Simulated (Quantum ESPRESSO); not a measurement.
# Angle-resolved view of bilayer T-SnS2, part 8 of 12

Aim: the bands that angle-resolved photoemission would see on bilayer T-SnS2, and the vacuum level.

Quantum ESPRESSO 7.5; DFT, PBEsol, plane waves, ultrasoft GBRV pseudopotentials, scalar-relativistic (the session's first sound run).

So far. Step 9 (With spin–orbit coupling: planar potential): The two faces' values are one reading in the middle of a slightly sloping vacuum; the faces differ by about 0.06 eV. Step 10 (With spin–orbit coupling): The path shows an indirect gap of 1.34 eV (valence top between K and Γ, conduction bottom at M). The least direct gap is 1.59 eV.

## Step 11: Before relaxation: self-consistent run

This step: DFT, PBEsol, plane waves, ultrasoft GBRV pseudopotentials, scalar-relativistic (Quantum ESPRESSO 7.5).

The unrelaxed cell shows how much of the result comes from relaxation.

The input, scf.in:

```
&control
  calculation = 'scf'
  prefix = 'pes'
  outdir = './tmp'
  pseudo_dir = './pp'
  tprnfor = .true.
/
&system
  ibrav = 0
  nat = 6
  ntyp = 2
  ecutwfc = 40.0
  ecutrho = 200.0
  occupations = 'smearing'
  nbnd = 34
  smearing = 'fd'
  degauss = 0.00147
/
&electrons
  conv_thr = 6e-09
  mixing_beta = 0.3
  electron_maxstep = 120
  mixing_mode = 'local-TF'
/
ATOMIC_SPECIES
S 32.0600 s_pbesol_v1.4.uspp.F.UPF
Sn 118.7100 sn_pbesol_v1.4.uspp.F.UPF
CELL_PARAMETERS angstrom
 3.675846880 0.000000000 0.000000000
 -1.837923440 3.183376779 0.000000000
 0.000000000 0.000000000 24.091538592
ATOMIC_POSITIONS crystal
S 0.333333333 0.666666667 0.688687380
Sn 0.666666667 0.333333333 0.628049572
S 0.000000000 0.000000000 0.567397315
S 0.666666667 0.333333333 0.432602685
Sn 0.333333333 0.666666667 0.371964877
S 0.000000000 0.000000000 0.311312620
K_POINTS automatic
12 12 1 0 0 0
```

Command:

```bash
OMP_NUM_THREADS=1 mpirun -n 8 pw.x -nk 8 -in scf.in > scf.out
```

The log of the run:

```text
[banner, memory and clock lines left out]
Program PWSCF v.7.5 starts

          URL

     Message from routine setup:
     using ibrav=0 with symmetry is DISCOURAGED, use correct ibrav instead

     G-vector sticks info

     bravais-lattice index     =            0
     lattice parameter (alat)  =       6.9463  a.u.
     unit-cell volume          =    1902.4208 (a.u.)^3
     number of atoms/cell      =            6
     number of atomic types    =            2
     number of electrons       =        52.00
     number of Kohn-Sham states=           34
     kinetic-energy cutoff     =      40.0000  Ry
     charge density cutoff     =     200.0000  Ry
     scf convergence threshold =      6.0E-09
     mixing beta               =       0.3000
     number of iterations used =            8  local-TF  mixing
     Exchange-correlation= SLA  PW   PSX  PSC
                           (   1   4  10   8   0   0   0)

     celldm(1)=   6.946344  celldm(2)=   0.000000  celldm(3)=   0.000000
     celldm(4)=   0.000000  celldm(5)=   0.000000  celldm(6)=   0.000000

     crystal axes: (cart. coord. in units of alat)
               a(1) = (   1.000000   0.000000   0.000000 )
               a(2) = (  -0.500000   0.866025   0.000000 )
               a(3) = (   0.000000   0.000000   6.554010 )

     reciprocal axes: (cart. coord. in units 2 pi/alat)
               b(1) = (  1.000000  0.577350 -0.000000 )
               b(2) = (  0.000000  1.154701  0.000000 )
               b(3) = (  0.000000 -0.000000  0.152578 )

     PseudoPot. # 1 for S  read from file:
     ./pp/s_pbesol_v1.4.uspp.F.UPF
     Pseudo is Ultrasoft + core correction, Zval =  6.0
     Generated by new atomic code, or converted to UPF format
     Using radial grid of  907 points,  6 beta functions with:
                l(1) =   0
                l(2) =   0
                l(3) =   1
                l(4) =   1
                l(5) =   2
                l(6) =   2
     Q(r) pseudized with  8 coefficients,  rinner =    1.300   1.300   1.300
                                                       1.300   1.300

     PseudoPot. # 2 for Sn read from file:
     ./pp/sn_pbesol_v1.4.uspp.F.UPF
     Pseudo is Ultrasoft + core correction, Zval = 14.0
     Generated by new atomic code, or converted to UPF format
     Using radial grid of  891 points,  6 beta functions with:
                l(1) =   0
                l(2) =   0
                l(3) =   1
                l(4) =   1
                l(5) =   2
                l(6) =   2
     Q(r) pseudized with  8 coefficients,  rinner =    1.350   1.350   1.350
                                                       1.350   1.350

     atomic species   valence    mass     pseudopotential
     S                 6.00    32.06000     S ( 1.00)
     Sn               14.00   118.71000     Sn( 1.00)

      6 Sym. Ops. (no inversion) found

   Cartesian axes

     site n.     atom                  positions (alat units)
         1        S      tau(   1) = (  -0.0000000   0.5773503   4.5136642  )
         2        Sn     tau(   2) = (   0.5000000   0.2886751   4.1162434  )
         3        S      tau(   3) = (   0.0000000   0.0000000   3.7187279  )
         4        S      tau(   4) = (   0.5000000   0.2886751   2.8352825  )
         5        Sn     tau(   5) = (  -0.0000000   0.5773503   2.4378617  )
         6        S      tau(   6) = (   0.0000000   0.0000000   2.0403461  )

     number of k points=    19  Fermi-Dirac smearing, width (Ry)=  0.0015
                       cart. coord. in units 2pi/alat
        k(    1) = (   0.0000000   0.0000000   0.0000000), wk =   0.0138889
        k(    2) = (   0.0000000   0.0962250   0.0000000), wk =   0.0833333
        k(    3) = (   0.0000000   0.1924501   0.0000000), wk =   0.0833333
        k(    4) = (   0.0000000   0.2886751   0.0000000), wk =   0.0833333
        k(    5) = (   0.0000000   0.3849002   0.0000000), wk =   0.0833333
        k(    6) = (   0.0000000   0.4811252   0.0000000), wk =   0.0833333
        k(    7) = (   0.0000000  -0.5773503   0.0000000), wk =   0.0416667
        k(    8) = (   0.0833333   0.1443376   0.0000000), wk =   0.0833333
        k(    9) = (   0.0833333   0.2405626   0.0000000), wk =   0.1666667
        k(   10) = (   0.0833333   0.3367877   0.0000000), wk =   0.1666667
        k(   11) = (   0.0833333   0.4330127   0.0000000), wk =   0.1666667
        k(   12) = (   0.0833333   0.5292377   0.0000000), wk =   0.1666667
        k(   13) = (   0.1666667   0.2886751   0.0000000), wk =   0.0833333
        k(   14) = (   0.1666667   0.3849002   0.0000000), wk =   0.1666667
        k(   15) = (   0.1666667   0.4811252   0.0000000), wk =   0.1666667
        k(   16) = (   0.1666667   0.5773503   0.0000000), wk =   0.0833333
        k(   17) = (   0.2500000   0.4330127   0.0000000), wk =   0.0833333
        k(   18) = (   0.2500000   0.5292377   0.0000000), wk =   0.1666667
        k(   19) = (   0.3333333   0.5773503   0.0000000), wk =   0.0277778

     Dense  grid:    90913 G-vectors     FFT dimensions: (  32,  32, 216)

     Smooth grid:    64707 G-vectors     FFT dimensions: (  27,  27, 192)

     Initial potential from superposition of free atoms

     starting charge      49.9998, renormalised to      52.0000

     negative rho (up, down):  1.880E-04 0.000E+00
     Starting wfcs are   34 randomized atomic wfcs

     per-process dynamical memory:    94.6 Mb

     Self-consistent Calculation

     iteration #  1     ecut=    40.00 Ry     beta= 0.30
     Davidson diagonalization with overlap
     ethr =  1.00E-02,  avg # of iterations =  3.3

     negative rho (up, down):  1.650E-05 0.000E+00

     total energy              =    -414.27595036 Ry
     estimated scf accuracy    <       1.04333300 Ry

     iteration #  2     ecut=    40.00 Ry     beta= 0.30
     Davidson diagonalization with overlap
     ethr =  2.01E-03,  avg # of iterations =  1.5

     negative rho (up, down):  1.824E-04 0.000E+00

     total energy              =    -413.89539894 Ry
     estimated scf accuracy    <       0.68153729 Ry

     iteration #  3     ecut=    40.00 Ry     beta= 0.30
     Davidson diagonalization with overlap
     ethr =  1.31E-03,  avg # of iterations =  2.0

     negative rho (up, down):  4.705E-04 0.000E+00

     total energy              =    -414.04413731 Ry
     estimated scf accuracy    <       0.02092871 Ry

     iteration #  4     ecut=    40.00 Ry     beta= 0.30
     Davidson diagonalization with overlap
     ethr =  4.02E-05,  avg # of iterations =  9.0

     negative rho (up, down):  3.725E-03 0.000E+00

[...]
ethr =  2.18E-08,  avg # of iterations =  3.4

     negative rho (up, down):  1.084E-04 0.000E+00

     total energy              =    -414.04304857 Ry
     estimated scf accuracy    <       0.00000217 Ry

     iteration # 13     ecut=    40.00 Ry     beta= 0.30
     Davidson diagonalization with overlap
     ethr =  4.18E-09,  avg # of iterations =  2.8

     negative rho (up, down):  7.801E-05 0.000E+00

     total energy              =    -414.04304880 Ry
     estimated scf accuracy    <       0.00000035 Ry

     iteration # 14     ecut=    40.00 Ry     beta= 0.30
     Davidson diagonalization with overlap
     ethr =  6.69E-10,  avg # of iterations =  4.5

     negative rho (up, down):  6.373E-05 0.000E+00

     total energy              =    -414.04304892 Ry
     estimated scf accuracy    <       0.00000005 Ry

     iteration # 15     ecut=    40.00 Ry     beta= 0.30
     Davidson diagonalization with overlap
     ethr =  1.01E-10,  avg # of iterations =  3.2

     negative rho (up, down):  5.571E-05 0.000E+00

     total energy              =    -414.04304887 Ry
     estimated scf accuracy    <       0.00000007 Ry

     iteration # 16     ecut=    40.00 Ry     beta= 0.30
     Davidson diagonalization with overlap
     ethr =  1.01E-10,  avg # of iterations =  2.0

     negative rho (up, down):  5.397E-05 0.000E+00

     total energy              =    -414.04304888 Ry
     estimated scf accuracy    <       0.00000002 Ry

     iteration # 17     ecut=    40.00 Ry     beta= 0.30
     Davidson diagonalization with overlap
     ethr =  3.04E-11,  avg # of iterations =  2.0

     negative rho (up, down):  4.580E-05 0.000E+00

     total energy              =    -414.04304890 Ry
     estimated scf accuracy    <       0.00000001 Ry

     iteration # 18     ecut=    40.00 Ry     beta= 0.30
     Davidson diagonalization with overlap
     ethr =  2.72E-11,  avg # of iterations =  2.0

     negative rho (up, down):  4.314E-05 0.000E+00

     total energy              =    -414.04304888 Ry
     estimated scf accuracy    <       0.00000002 Ry

     iteration # 19     ecut=    40.00 Ry     beta= 0.30
     Davidson diagonalization with overlap
     ethr =  2.72E-11,  avg # of iterations =  2.0

     negative rho (up, down):  4.472E-05 0.000E+00

     total energy              =    -414.04304889 Ry
     estimated scf accuracy    <          6.9E-09 Ry

     iteration # 20     ecut=    40.00 Ry     beta= 0.30
     Davidson diagonalization with overlap
     ethr =  1.34E-11,  avg # of iterations =  2.0

     negative rho (up, down):  4.473E-05 0.000E+00

     total energy              =    -414.04304889 Ry
     estimated scf accuracy    <          6.5E-09 Ry

     iteration # 21     ecut=    40.00 Ry     beta= 0.30
     Davidson diagonalization with overlap
     ethr =  1.25E-11,  avg # of iterations =  2.0

     negative rho (up, down):  5.168E-05 0.000E+00

     End of self-consistent calculation

          k = 0.0000 0.0000 0.0000 (  8005 PWs)   bands (ev):

   -21.1949 -21.1949 -21.1895 -21.1895 -21.1547 -21.1492 -21.1278 -21.1278
   -21.1222 -21.1222 -13.9896 -13.9413 -12.1999 -12.0932  -5.5535  -5.1947
    -1.6311  -1.0410  -1.0410  -1.0087  -1.0087  -0.9112  -0.6519  -0.6519
    -0.6152  -0.6152   1.6755   2.1756   3.1511   3.1917   4.8136   4.8136
     4.8519   4.8519

          k = 0.0000 0.0962 0.0000 (  8054 PWs)   bands (ev):

   -21.1992 -21.1937 -21.1910 -21.1855 -21.1516 -21.1461 -21.1305 -21.1275
   -21.1249 -21.1219 -13.9129 -13.8648 -12.1429 -12.0380  -5.5584  -5.2342
    -1.7584  -1.6078  -1.4751  -1.2817  -1.2456  -0.9877  -0.9095  -0.8115
    -0.5753  -0.5311   2.0482   2.3836   3.5634   3.6001   4.7025   4.7899
     4.9899   5.0313

          k = 0.0000 0.1925 0.0000 (  8044 PWs)   bands (ev):

   -21.2121 -21.2066 -21.1812 -21.1757 -21.1447 -21.1391 -21.1350 -21.1295
   -21.1254 -21.1198 -13.6866 -13.6391 -11.9848 -11.8858  -5.6257  -5.4087
    -2.7582  -2.6064  -1.7178  -1.7041  -1.6770  -1.5862  -1.3625  -0.7920
    -0.5540  -0.4928   2.3786   2.4353   4.0110   4.1678   5.0783   5.2388
     5.4105   5.4649

          k = 0.0000 0.2887 0.0000 (  8086 PWs)   bands (ev):

   -21.2313 -21.2259 -21.1714 -21.1659 -21.1489 -21.1434 -21.1258 -21.1202
   -21.1190 -21.1134 -13.3246 -13.2786 -11.7673 -11.6801  -5.9183  -5.8410
    -3.6732  -3.5133  -2.3375  -2.1586  -2.1221  -2.1154  -1.2611  -0.7676
    -0.6200  -0.5419   1.9805   2.0988   4.2452   4.4934   5.6718   5.8072
     5.8576   5.9128

          k = 0.0000 0.3849 0.0000 (  8126 PWs)   bands (ev):

[...]
5.9890   6.1782

          k = 0.0000 0.4811 0.0000 (  8138 PWs)   bands (ev):

[...]
6.0154   6.1640

          k = 0.0000-0.5774 0.0000 (  8106 PWs)   bands (ev):

[...]
5.9575   6.0090

          k = 0.0833 0.1443 0.0000 (  8079 PWs)   bands (ev):

[...]
5.3747   5.3968

          k = 0.0833 0.2406 0.0000 (  8105 PWs)   bands (ev):

[...]
5.7162   5.8565

          k = 0.0833 0.3368 0.0000 (  8133 PWs)   bands (ev):

[...]
5.8746   6.1150

          k = 0.0833 0.4330 0.0000 (  8146 PWs)   bands (ev):

[...]
6.0193   6.1233

          k = 0.0833 0.5292 0.0000 (  8141 PWs)   bands (ev):

[...]
5.9837   6.0989

          k = 0.1667 0.2887 0.0000 (  8137 PWs)   bands (ev):

[...]
5.8207   6.1110

          k = 0.1667 0.3849 0.0000 (  8163 PWs)   bands (ev):

[...]
6.1659   6.3053

          k = 0.1667 0.4811 0.0000 (  8156 PWs)   bands (ev):

[...]
6.1950   6.3121

          k = 0.1667 0.5774 0.0000 (  8145 PWs)   bands (ev):

[...]
6.0960   6.2750

          k = 0.2500 0.4330 0.0000 (  8165 PWs)   bands (ev):

[...]
6.4536   6.4752

          k = 0.2500 0.5292 0.0000 (  8133 PWs)   bands (ev):

   -21.2372 -21.2317 -21.1984 -21.1929 -21.1394 -21.1339 -21.1168 -21.1113
   -21.1013 -21.0958 -11.8526 -11.8322 -11.4557 -11.4390  -7.4080  -7.3958
    -4.4167  -4.3216  -3.9833  -3.9140  -3.2960  -3.2017  -1.4616  -1.2082
    -0.9605  -0.8653   2.1387   2.1814   5.2423   5.5783   5.7429   6.0081
     6.6703   6.7227

          k = 0.3333 0.5774 0.0000 (  8157 PWs)   bands (ev):

   -21.2184 -21.2183 -21.2129 -21.2128 -21.1258 -21.1258 -21.1203 -21.1203
   -21.1049 -21.0994 -11.5873 -11.5833 -11.5777 -11.5725  -7.5104  -7.5051
    -4.1850  -4.1186  -4.1100  -4.0272  -3.6623  -3.6616  -1.2921  -1.1345
    -1.1165  -0.9417   2.1949   2.2189   5.3978   5.6292   5.6644   6.0521
     7.0326   7.0408

     the Fermi energy is     0.0626 ev

!    total energy              =    -414.04304889 Ry
     estimated scf accuracy    <          2.0E-09 Ry
     smearing contrib. (-TS)   =      -0.00000000 Ry
     internal energy E=F+TS    =    -414.04304889 Ry

     The total energy is F=E-TS. E is the sum of the following terms:
     one-electron contribution =   -1917.51214505 Ry
     hartree contribution      =     975.77097784 Ry
     xc contribution           =    -118.63884988 Ry
     ewald contribution        =     646.33696820 Ry

     convergence has been achieved in  21 iterations

     negative rho (up, down):  5.168E-05 0.000E+00

     Forces acting on atoms (cartesian axes, Ry/au):

     atom    1 type  1   force =     0.00000000    0.00000000    0.00080994
     atom    2 type  2   force =     0.00000000    0.00000000    0.00022111
     atom    3 type  1   force =     0.00000000    0.00000000   -0.00176362
     atom    4 type  1   force =     0.00000000   -0.00000000    0.00206420
     atom    5 type  2   force =     0.00000000    0.00000000   -0.00031305
     atom    6 type  1   force =     0.00000000    0.00000000   -0.00101858

     Total force =     0.003035     Total SCF correction =     0.000107

     XML data file, charge density, pseudopotentials, collected wavefunctions

                                        0.00s GPU  (     230 calls)
```

Elapsed: 38 s, on 8 MPI ranks of Arm Neoverse V2, shared host.

Numbers from this step:

```yaml
free_energy: -5633.3427 eV
fermi_energy: 0.06256 eV
gap_on_the_k_mesh: 1.463 eV
```

For the gap on the k-mesh, step 4 gave 1.35 eV; this run, with another cell, gives 1.46 eV.

## Step 12: Before relaxation: planar potential

pp.x writes the bare plus Hartree potential and average.x takes its planar mean, whose flat part in the vacuum is the vacuum level.

The input, pp.in:

```
&inputpp
  prefix = 'pes'
  outdir = './tmp'
  filplot = 'v.dat'
  plot_num = 11
/
```

The input, average.in:

```
1
v.dat
1.0
400
3
3.779
```

Command:

```bash
OMP_NUM_THREADS=1 pp.x -in pp.in > pp.out
OMP_NUM_THREADS=1 average.x < average.in > average.out
```

The log of the run:

```text
[banner, memory and clock lines left out]
Program POST-PROC v.7.5 starts

          URL

     ./tmp/pes.save/

     IMPORTANT: XC functional enforced from input :
     Exchange-correlation= PBESOL
                           (   1   4  10   8   0   0   0)
     Any further DFT definition will be discarded
     Please, verify this is what you really want

     G-vector sticks info

     negative rho (up, down):  5.168E-05 0.000E+00

     Calling punch_plot, plot_num =  11
     Writing data to file  v.dat
     Message from routine chdens:
     namelist plot not found or invalid, exiting
```

Elapsed: 2 s, on 1 MPI rank.

This step gave:

* ionisation potential, upper face: 6.798 eV
* upper vacuum level less the lowest empty level (Kohn–Sham affinity): 5.335 eV
* ionisation potential, lower face: 6.798 eV

From the valence-band maximum. Table of planar mean, electrostatic potential by z:

```tsv
z (Å)	planar mean, electrostatic potential (eV)
0.0	6.80
0.5	6.80
1.0	6.80
1.5	6.80
2.0	6.80
2.5	6.80
3.0	6.80
3.5	6.80
4.0	6.80
4.5	6.80
5.0	6.78
5.5	6.73
6.0	6.44
6.5	5.07
7.0	-1.04
7.5	-8.50
8.0	-5.13
8.5	-8.03
9.0	-11.9
9.5	-7.04
10.0	-5.84
10.5	-8.08
11.0	0.486
11.5	5.46
12.0	6.39
12.5	5.78
13.0	2.00
13.5	-7.14
14.0	-6.83
14.5	-5.96
15.0	-11.5
15.5	-9.20
16.0	-4.71
16.5	-8.57
17.0	-2.94
17.5	4.48
18.0	6.32
18.5	6.70
19.0	6.77
19.5	6.79
20.0	6.80
20.5	6.80
21.0	6.80
21.5	6.80
22.0	6.80
22.5	6.80
23.0	6.80
23.5	6.80
24.0	6.80
```

[end of part 8 of 12]

[Logs are printed without paths, hosts, clocks, repeated set-up lines and the standing remarks that a program may print on its own settings, such as how far it seeks lower states.]

[Hosts, paths, dates, database ids (printed as entryN), source tags and the programs' standing remarks are cut or masked in the printed files.]

[Maps of the electrostatic potential energy from the unnamed code leave out the sawtooth potential of an applied field or a dipole correction, so their vacuum need not be flat; work functions include it.]
